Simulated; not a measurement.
**Which way do the moments of MnBi2Te4 point?**

Aim: the direction that the moments of MnBi2Te4 prefer, and how far the answer is converged.

Program: an electronic-structure code. Level of theory: PBEsol; plane-wave spin-polarised DFT, collinear, default PAW files, self-consistent single point. Results are calculated unless marked as measured.

**1. The structure**

It takes space group R-3m (No. 166, trigonal). Conventional cell: a = 4.334 Å, b = 4.334 Å, c = 40.910 Å, α = 90.00°, β = 90.00°, γ = 120.00°. Mn has 6 Te at 2.97 Å nearest. Nearest to Bi lie 6 Te at 3.03 to 3.30 Å. Nearest to Te lie 3 Bi at 3.03 Å. Nearest to Te lie 3 Mn at 2.97 Å and 3 Bi at 3.30 Å. Farther neighbours and most contacts between anions are not listed.

**2. The magnetic state**

The anisotropy is taken about the antiferromagnetic state from the start «antiferro q=(0,0,1/2) +−», the lowest with moments of 2 typed orders that finished; other orders were not tried. Wavevectors q are in fractions of the reciprocal vectors of the smallest cell of the crystal, not of the conventional one.

Input file input.yaml:

```yaml
crystal:
  lattice:
    - [2.16685, 1.2510314308, 13.6367666667]
    - [-2.16685, 1.2510314308, 13.6367666667]
    - [0.0, -5.0041257232, 27.2735333334]
  atoms:
    - { symbol: Mn, position: [0.0, 0.0, 0.0], spin: 4.5 }
    - { symbol: Mn, position: [0.0, 0.0, 0.5], spin: -4.5 }
    - { symbol: Bi, position: [0.4249, 0.4249, 0.21245] }
    - { symbol: Bi, position: [0.4249, 0.4249, 0.71245] }
    - { symbol: Bi, position: [0.5751, 0.5751, 0.28755] }
    - { symbol: Bi, position: [0.5751, 0.5751, 0.78755] }
    - { symbol: Te, position: [0.1333, 0.1333, 0.06665] }
    - { symbol: Te, position: [0.1333, 0.1333, 0.56665] }
    - { symbol: Te, position: [0.8667, 0.8667, 0.43335] }
    - { symbol: Te, position: [0.8667, 0.8667, 0.93335] }
    - { symbol: Te, position: [0.2944, 0.2944, 0.1472] }
    - { symbol: Te, position: [0.2944, 0.2944, 0.6472] }
    - { symbol: Te, position: [0.7056, 0.7056, 0.3528] }
    - { symbol: Te, position: [0.7056, 0.7056, 0.8528] }
magnetization:
  spin_polarized: true
kpoints:
  mp_grid: { grid: [8, 8, 4] }
hamiltonian:
  xc: pbesol
scf:
  occupations: { method: fermi_dirac, width: 0.1 }
checkpoint:
  write: ground.run
  compress: false
  write_wavefunctions: false
  write_every: 100000
```

The run is started by

```console
$ dft run input.yaml --threads 8 --pin off --max-ram 15360MiB --backend cpu --events-out ev --progress --plain --runs-dir out
```

Numbers of over 12 decimals in the logs are rounded to 6 here.

The log of the run:

```text
basis.fft_grid_basis auto: the FFT boxes are laid along the combinations [[1, -1, 0], [0, 1, 0], [-1, -1, 1]] of the cell's own vectors, 4.334, 13.864 and 7.506 Å long. The dense box has 30×96×54 points. Along the cell's own vectors, as sized, it would have 96×96×192, 11.38 times as many. Of the 4 symmetry operations that the crystal satisfies within crystal.symmetry.tolerance (time reversal apart; of a slab, those t [...]
Engine: dft, aarch64-unknown-linux-gnu
Pseudopotentials: kind: paw
Pseudopotential: Mn, paw, valence charge 15, recommended cutoff 420 eV (normal), Mn.paw
Pseudopotential: Bi, paw, valence charge 15, recommended cutoff 420 eV (normal), Bi.paw
Pseudopotential: Te, paw, valence charge 16, recommended cutoff 420 eV (normal), Te.paw
Functional definition: PBEsol
  exchange = pbesol_x
  correlation = pbesol_c
Crystal: 14 atoms, lattice volume = 443.598 Å³
Basis set: ecut = 420 eV, 8683 PW (Γ), FFT grids on a1−a2, a2, −a1−a2+a3
Bands: 137, of which v1, the nominal top of the filled ones, is band 109 counted from 1 (108 counted from 0)
Symmetry: 4 space group operations
Space group: C2/m (ITA 12), of the structure as read, at distance tolerance 7.6e-5 Å
Magnetic group: BNS 12.63 (UNI 70), of the structure as read, at distance tolerance 7.6e-5 Å
k-points: 78 of 256
Non-local potential: Mn, projectors of the file, l = 0: 3, l = 1: 2, l = 2: 3, l = 3: 1
Non-local potential: Bi, projectors of the file, l = 0: 2, l = 1: 2, l = 2: 2, l = 3: 2
Non-local potential: Te, projectors of the file, l = 0: 2, l = 1: 2, l = 2: 2, l = 3: 2
PAW form: soft (Blöchl's): semilocal exchange-correlation on the pseudo side does not see the compensation charge
PAW frozen core: Mn, regenerated for the run's functional, and the local potential with it (the file was generated under x = pbe(κ = 0.804, μ = 0.219515), c = pbe(β = 0.066725))
PAW frozen core: Bi, regenerated for the run's functional, and the local potential with it (the file was generated under x = pbe(κ = 0.804, μ = 0.219515), c = pbe(β = 0.066725))
PAW frozen core: Te, regenerated for the run's functional, and the local potential with it (the file was generated under x = pbe(κ = 0.804, μ = 0.219515), c = pbe(β = 0.066725))
PAW one-centre angular grid: Mn, 590 points (default); XC on 64 Gauss nodes
PAW one-centre angular grid: Bi, 590 points (default); XC on 64 Gauss nodes
PAW one-centre angular grid: Te, 590 points (default); XC on 64 Gauss nodes
Initial density: superposition of atomic densities (chi_scale 0.1, normalization cell, long waves 4 % of neutral atoms (reshape's long-wave potential 1.04 eV rms, cloud 2.87 Å wide))
Starting moments: Σ|m| = 9 μB on 2 of 14 sites
Starting magnetic order: antiferromagnet; a translation exchanges its spin sublattices: spin-degenerate at every k-point
Initial wavefunctions: pseudopotential atomic-orbital guess
Functional: x = pbesol(κ = 0.804, μ = 0.123457), c = pbesol(β = 0.046)
SCF iter   1: F=—  HF=-111925.710435 eV  |F-HF|=—  |Δ(HF+E_count)|=         —  Δρ=4.86e-2 (↑4.86e-2 ↓4.86e-2)  dr2=1.97e2  dr2_m=1.63e0  M=0.000 μB ∫|m|=7.032 μB  β_m=0.30  ethr=3.10e-3  ⟨swp⟩=6.2  Hψ=40387  notcnv=0  defer=514
Mixer restart at iter 1: flushing history
preconditioner: auto → Kerker (q_TF=auto, 2.424 Å⁻¹)  [metal: Δε(μ)=0.001 eV  Ē_g=8.019 eV  σ=0.100 eV  W_gap=0.00  n_scr=110 (ndim 8)  ℏωp=16.0 eV  f_vac=0.007  D(μ)=15.85/eV (n_scr^D=124)]
spin=Collinear: Kerker preconditioning applied to the charge; magnetization (m = ρ↑ − ρ↓) channel mixes plain (no charge-response kernel on spin).
SCF iter   2: F=—  HF=-111925.450632 eV  |F-HF|=—  |Δ(HF+E_count)|=   2.60e-1  Δρ=1.67e-2 (↑1.67e-2 ↓1.67e-2)  dr2=8.07e1  dr2_m=1.71e-1  M=0.000 μB ∫|m|=8.025 μB  β_m=0.37  ethr=3.10e-3  ⟨swp⟩=3.5  Hψ=23419  notcnv=0  defer=759
SCF iter   3: F=—  HF=-111922.429748 eV  |F-HF|=—  |Δ(HF+E_count)|=    3.02e0  Δρ=9.25e-3 (↑9.25e-3 ↓9.25e-3)  dr2=3.78e1  dr2_m=6.99e-3  M=0.000 μB ∫|m|=8.443 μB  β_m=0.43  ethr=3.10e-3  ⟨swp⟩=3.1  Hψ=14359  notcnv=0  defer=720
SCF iter   4: F=—  HF=-111918.844495 eV  |F-HF|=—  |Δ(HF+E_count)|=    3.59e0  Δρ=9.80e-3 (↑9.80e-3 ↓9.80e-3)  dr2=3.07e0  dr2_m=1.90e-1  M=0.000 μB ∫|m|=9.242 μB  β_m=0.71  ethr=3.10e-3  ⟨swp⟩=3.5  Hψ=15711  notcnv=0  defer=724
SCF iter   5: F=—  HF=-111919.425607 eV  |F-HF|=—  |Δ(HF+E_count)|=   5.81e-1  Δρ=5.30e-3 (↑5.30e-3 ↓5.30e-3)  dr2=3.51e-1  dr2_m=8.38e-2  M=0.000 μB ∫|m|=9.572 μB  β_m=0.78  ethr=1.41e-3  ⟨swp⟩=3.1  Hψ=15285  notcnv=0  defer=694
SCF iter   6: F=—  HF=-111919.308188 eV  |F-HF|=—  |Δ(HF+E_count)|=   1.17e-1  Δρ=2.98e-3 (↑2.98e-3 ↓2.98e-3)  dr2=2.61e-1  dr2_m=1.51e-3  M=0.000 μB ∫|m|=9.526 μB  β_m=0.89  ethr=1.61e-4  ⟨swp⟩=3.6  Hψ=16009  notcnv=0  defer=496
SCF iter   7: F=—  HF=-111919.349423 eV  |F-HF|=—  |Δ(HF+E_count)|=   4.12e-2  Δρ=1.46e-3 (↑1.46e-3 ↓1.46e-3)  dr2=7.45e-2  dr2_m=3.38e-3  M=0.000 μB ∫|m|=9.502 μB  β_m=0.94  ethr=1.20e-4  ⟨swp⟩=2.0  Hψ=14479  notcnv=0  defer=496
SCF iter   8: F=—  HF=-111919.354088 eV  |F-HF|=—  |Δ(HF+E_count)|=   4.66e-3  Δρ=6.88e-4 (↑6.88e-4 ↓6.88e-4)  dr2=2.22e-2  dr2_m=1.37e-3  M=0.000 μB ∫|m|=9.497 μB  β_m=0.97  ethr=3.42e-5  ⟨swp⟩=2.1  Hψ=13221  notcnv=0  defer=491
preconditioner: auto → Resta (q_TF=auto, 2.424 Å⁻¹)  ε∞=4.8  [insulator: Δε(μ)=0.455 eV  Ē_g=8.237 eV  σ=0.100 eV  W_gap=0.81  n_scr=110 (ndim 8)  ℏωp=16.0 eV  f_vac=0.010  D(μ)=0.26/eV (n_scr^D=0)  ε∞_Penn≈4.8]
spin=Collinear: Resta preconditioning applied to the charge; magnetization (m = ρ↑ − ρ↓) channel mixes plain (no charge-response kernel on spin).
SCF iter   9: F=—  HF=-111919.353307 eV  |F-HF|=—  |Δ(HF+E_count)|=   7.81e-4  Δρ=2.53e-4 (↑2.53e-4 ↓2.53e-4)  dr2=1.67e-3  dr2_m=9.28e-5  M=0.000 μB ∫|m|=9.502 μB  β_m=0.82  ethr=1.02e-5  ⟨swp⟩=1.2  Hψ=11250  notcnv=0  defer=485
SCF iter  10: F=—  HF=-111919.353122 eV  |F-HF|=—  |Δ(HF+E_count)|=   1.85e-4  Δρ=4.85e-5 (↑4.85e-5 ↓4.85e-5)  dr2=2.04e-4  dr2_m=1.97e-6  M=0.000 μB ∫|m|=9.504 μB  β_m=0.89  ethr=7.67e-7  ⟨swp⟩=2.0  Hψ=12618  notcnv=0  defer=485
SCF iter  11: F=—  HF=-111919.353127 eV  |F-HF|=—  |Δ(HF+E_count)|=   5.30e-6  Δρ=3.09e-5 (↑3.09e-5 ↓3.09e-5)  dr2=1.67e-5  dr2_m=1.58e-6  M=0.000 μB ∫|m|=9.505 μB  β_m=0.87  ethr=9.35e-8  ⟨swp⟩=1.3  Hψ=10799  notcnv=0  defer=485
SCF iter  12: F=—  HF=-111919.353128 eV  |F-HF|=—  |Δ(HF+E_count)|=   1.09e-6  Δρ=1.02e-5 (↑1.02e-5 ↓1.02e-5)  dr2=1.85e-6  dr2_m=6.52e-8  M=0.000 μB ∫|m|=9.505 μB  β_m=0.77  ethr=7.67e-9  ⟨swp⟩=2.0  Hψ=19506  notcnv=0  defer=485
SCF iter  13: F=—  HF=-111919.353128 eV  |F-HF|=—  |Δ(HF+E_count)|=   4.85e-8  Δρ=6.85e-6 (↑6.85e-6 ↓6.85e-6)  dr2=6.76e-7  dr2_m=1.19e-8  M=0.000 μB ∫|m|=9.505 μB  β_m=0.67  ethr=8.48e-10  ⟨swp⟩=2.0  Hψ=19559  notcnv=0  defer=485
SCF iter  14: F=—  HF=-111919.353128 eV  |F-HF|=—  |Δ(HF+E_count)|=   2.59e-8  Δρ=2.14e-6 (↑2.14e-6 ↓2.14e-6)  dr2=8.43e-8  dr2_m=1.57e-9  M=0.000 μB ∫|m|=9.505 μB  β_m=0.83  ethr=3.10e-10  ⟨swp⟩=2.0  Hψ=19145  notcnv=0  defer=485
SCF iter  15: F=-111919.353128 eV  HF=-111919.353128 eV  |F-HF|=5.53e-9  |Δ(HF+E_count)|=   1.97e-8  Δρ=4.85e-7 (↑4.85e-7 ↓4.85e-7)  dr2=1.21e-8  dr2_m=3.70e-11  M=0.000 μB ∫|m|=9.505 μB  ethr=3.87e-11  ⟨swp⟩=1.0  Hψ=30075  notcnv=0
SCF 1 converged in 15 iterations: F = -111919.353128 eV  dr2 = 1.21e-8
[...]
SCF converged after 15 iterations
Magnetization: 0.0000 μB (109.0000 up, 109.0000 down)
Absolute magnetization: 9.5140 μB (∫|ρ↑−ρ↓|, with the PAW one-centre terms)
Spin contamination: 4.9825 ħ² per cell (⟨S²⟩ above its minimum at these occupations)
Per-site moments (μB) at R_I (Å): [(4.307200, 1.223481), (-4.307200, 1.223481), (-0.025360, 1.249492), (0.025360, 1.249492), (0.025360, 1.249492), (-0.025360, 1.249492), (-0.012468, 1.249492), (0.012468, 1.249492), (0.012468, 1.249492), (-0.012468, 1.249492), (0.0061245, 1.223481), (-0.0061245, 1.223481), (-0.0061245, 1.223481), (0.0061245, 1.223481)]
Free energy (F): -111919.353128 eV
Harris-Foulkes:  -111919.353128 eV  (|F-HF|=5.53e-9)
Internal energy: -111919.337441 eV  (E = F + TS)
E sigma→0 (E₀):  -111919.345285 eV
Entropy (-TS):   -0.015687 eV (-1.121 meV/atom)
Fermi energy:    9.518120 eV
--- Per-component energies (eV) ---
  E_band       = -3139.651066
  E_kinetic    = 3248.682037
  E_local      = -21860.753162  (includes V_loc(G=0)·N_el)
  E_nonlocal   = 298.123446
  E_hartree    = 10837.290806
  E_xc         = -1807.357331
  E_vxc        = -1690.969463  (∫ρ·V_xc dr)
  E_paw        = -81270.417917  (= ΣΔE_a)
  E_vpaw       = -4809.311014  (= ΣTr[D̂ρ^β])
  E_aug_tail   = -0.003294  (compensation charges beyond the density's cutoff)
  E_ewald      = -21368.598857
  E_core_change = 3.696831  (= ΣΔE_core)
  E_smearing   = -0.015687  (= −TS)
  E_closure    = 0.000000  (closes the sum)
  Σ components = -111919.353128   (vs F -111919.353128, Δ=0.00e0)
```

Wall time 82 s (8 threads of Arm Neoverse V2, shared host); peak memory 6.1 GiB; 11 min of CPU time.

Site moment by atom:

| atom | site moment (μB) |
| --- | --- |
| Mn1 | 4.31 |
| Mn2 | -4.31 |
| Bi3 | -0.03 |
| Bi4 | 0.03 |
| Bi5 | 0.03 |
| Bi6 | -0.03 |
| Te7 | -0.01 |
| Te8 | 0.01 |
| Te9 | 0.01 |
| Te10 | -0.01 |
| Te11 | 0.01 |
| Te12 | -0.01 |
| Te13 | -0.01 |
| Te14 | 0.01 |

**3. Anisotropy on a 10×10×5 mesh**

Without spin–orbit coupling the computed energy does not depend on the moments' direction. This run adds it in second variation and turns the moments along several directions.

Changes to input.yaml since step 2:

```diff
@@ -6,4 +6,4 @@
   atoms:
-    - { symbol: Mn, position: [0.0, 0.0, 0.0], spin: 4.5 }
-    - { symbol: Mn, position: [0.0, 0.0, 0.5], spin: -4.5 }
+    - { symbol: Mn, position: [0.0, 0.0, 0.0], spin: 4.3 }
+    - { symbol: Mn, position: [0.0, 0.0, 0.5], spin: -4.3 }
     - { symbol: Bi, position: [0.4249, 0.4249, 0.21245] }
@@ -28,6 +28,9 @@
   occupations: { method: fermi_dirac, width: 0.1 }
+  lower_state_search: "off"
+output:
+  eigenstates:
+    nscf_kmesh: { grid: [10, 10, 5] }
+    top_band: c218
+    magnetocrystalline_anisotropy: {}
 checkpoint:
-  write: ground.run
-  compress: false
-  write_wavefunctions: false
-  write_every: 100000
+  read: ground.run
```

The log of the run:

```text
Warning: checkpoint.read: spin seed differs: saved …, current …; the loaded state replaces the seed-built initial guess (but the starting_ns of a DFT+U solve that opens without the state's occupation matrices), so the run may converge into the producing seed's basin, or, where the symmetry group that follows from this deck's starting moments and starting_ns does not hold the saved magnetisation, lose that magnetisation at its first build. Where atoms have moved since the state was saved, this difference can also decide whether moments are moved with them. A self-consistent run of this deck without the state starts from its starting moments and, under a DFT+U term, its starting_ns
[...]
Crystal: 14 atoms, lattice volume = 443.598 Å³
Basis set: ecut = 420 eV, 8683 PW (Γ), FFT grids on a1−a2, a2, −a1−a2+a3
Bands: 136, of which v1, the nominal top of the filled ones, is band 109 counted from 1 (108 counted from 0)
Symmetry: 4 space group operations
[...]
k-points: 78 of 256
[...]
Stability of the state it starts from, as read at its close in the collinear treatment: not read negative (Ritz values of 1 − χ₀K, real part plus size of imaginary part, from 0.98 to 1.1, by its mixing steps under the symmetry group of the SCF that read it); its run was given moments
Starting moments: Σ|m| = 8.6 μB on 2 of 14 sites; this step starts from the density that it was given
[...]
the translation (0, 0, 0.5) carries every atom to within crystal.symmetry.tolerance of an atom of its element with the starting moment reversed, but both spin channels are solved: the run starts from a saved state that isn't shown to keep it, or this solve from the single point that its walk made first
iter 1 solved again at ethr=1.39e-7 eV; its pass at ethr=3.10e-3 eV (dr2=3.02e-4 eV) is discarded
SCF iter   1: F=—  HF=-111919.353240 eV  |F-HF|=—  |Δ(HF+E_count)|=         —  Δρ=4.97e-7 (↑4.96e-7 ↓4.97e-7)  dr2=1.17e-8  dr2_m=3.87e-11  M=-0.000 μB ∫|m|=9.505 μB  β_m=0.30  ethr=1.39e-7  ⟨swp⟩=4.0  Hψ=156866  notcnv=0
eigensolver tolerance schedule: the retry pair's looser diagonalisation over-reported the residual by 25856.50 of it (diagonalisation noise at an unbounded share of the residual, at the tolerance the schedule requests for it); recorded, not acted on — ethr = c·dr2/N_el stays at c = 1.0e-1
[...]
SCF iter   2: F=—  HF=-111919.353128 eV  |F-HF|=—  |Δ(HF+E_count)|=   1.12e-4  Δρ=3.04e-7 (↑3.04e-7 ↓3.04e-7)  dr2=3.65e-9  dr2_m=7.40e-12  M=-0.000 μB ∫|m|=9.505 μB  β_m=0.42  ethr=5.37e-12  ⟨swp⟩=10.7  Hψ=105541  notcnv=0
SCF iter   3: F=-111919.353128 eV  HF=-111919.353128 eV  |F-HF|=1.12e-9  |Δ(HF+E_count)|=   1.02e-9  Δρ=1.97e-7 (↑1.97e-7 ↓1.97e-7)  dr2=1.61e-9  dr2_m=1.77e-12  M=0.000 μB ∫|m|=9.505 μB  ethr=1.67e-12  ⟨swp⟩=1.0  Hψ=47774  notcnv=0
SCF 1 converged in 3 iterations: F = -111919.353128 eV  dr2 = 1.61e-9
[...]
NSCF: frozen V_eff on 141 k-points
Magnetocrystalline anisotropy: 0 of 141 k-points coupled
Magnetocrystalline anisotropy: 9 of 141 k-points coupled
[...]
Magnetocrystalline anisotropy: 141 of 141 k-points coupled
SCF converged after 3 iterations
Magnetization: 0.0000 μB (109.0000 up, 109.0000 down)
Absolute magnetization: 9.5140 μB (∫|ρ↑−ρ↓|, with the PAW one-centre terms)
[...]
Per-site moments (μB) at R_I (Å): [(4.307199, 1.223481), (-4.307199, 1.223481), (-0.025360, 1.249492), (0.025360, 1.249492), (0.025360, 1.249492), (-0.025360, 1.249492), (-0.012468, 1.249492), (0.012468, 1.249492), (0.012468, 1.249492), (-0.012468, 1.249492), (0.00612453, 1.223481), (-0.00612454, 1.223481), (-0.00612454, 1.223481), (0.00612453, 1.223481)]
Free energy (F): -111919.353128 eV
[...]
Internal energy: -111919.337441 eV  (E = F + TS)
E sigma→0 (E₀):  -111919.345285 eV
Entropy (-TS):   -0.015688 eV (-1.121 meV/atom)
Fermi energy:    9.518119 eV
[...]
--- Band table (eV; the first three rows and the last of 156) ---
  k-point 0 ↑: bands = [... 105 lower, 8.5674, 8.7471, 8.8381, 9.2926, 9.7595, 10.0005, 10.1249, 10.1342, ... 23 higher]
  k-point 1 ↑: bands = [... 105 lower, 8.3411, 8.5523, 8.8923, 8.9290, 10.0327, 10.1244, 10.1919, 10.4244, ... 23 higher]
  k-point 2 ↑: bands = [... 105 lower, 8.2724, 8.4195, 8.8713, 8.9705, 10.1204, 10.3555, 10.4188, 10.4535, ... 23 higher]
  k-point 77 ↓: bands = [... 105 lower, 8.4095, 8.5471, 8.8111, 9.0908, 10.0650, 10.1994, 10.2297, 10.3505, ... 23 higher]
```

It took 12 min on 8 threads; peak memory 9.2 GiB.

Numbers from this step:

- free energy: -111919.3531 eV
- gap by band count: 0.4669 eV
- symmetry operations: 4
- final state: antiferromagnetic
- kernel scale: 1.014
- Goldstone residual: 0.007962

[end of part 1 of 2]

[Logs and program files are shortened in this print: banners, set-up blocks, solver, clock and traceback lines can be left out without a mark of their own.]

[Logs are printed without paths, hosts, clocks, repeated set-up lines and the standing remarks that a program may print on its own settings, such as how far it seeks lower states.]

[Hosts, paths, dates, database ids (printed as entryN), source tags and the programs' standing remarks are cut or masked in the printed files.]

[Where a cell is said to come from a database of computed structures, the database is the Materials Project.]
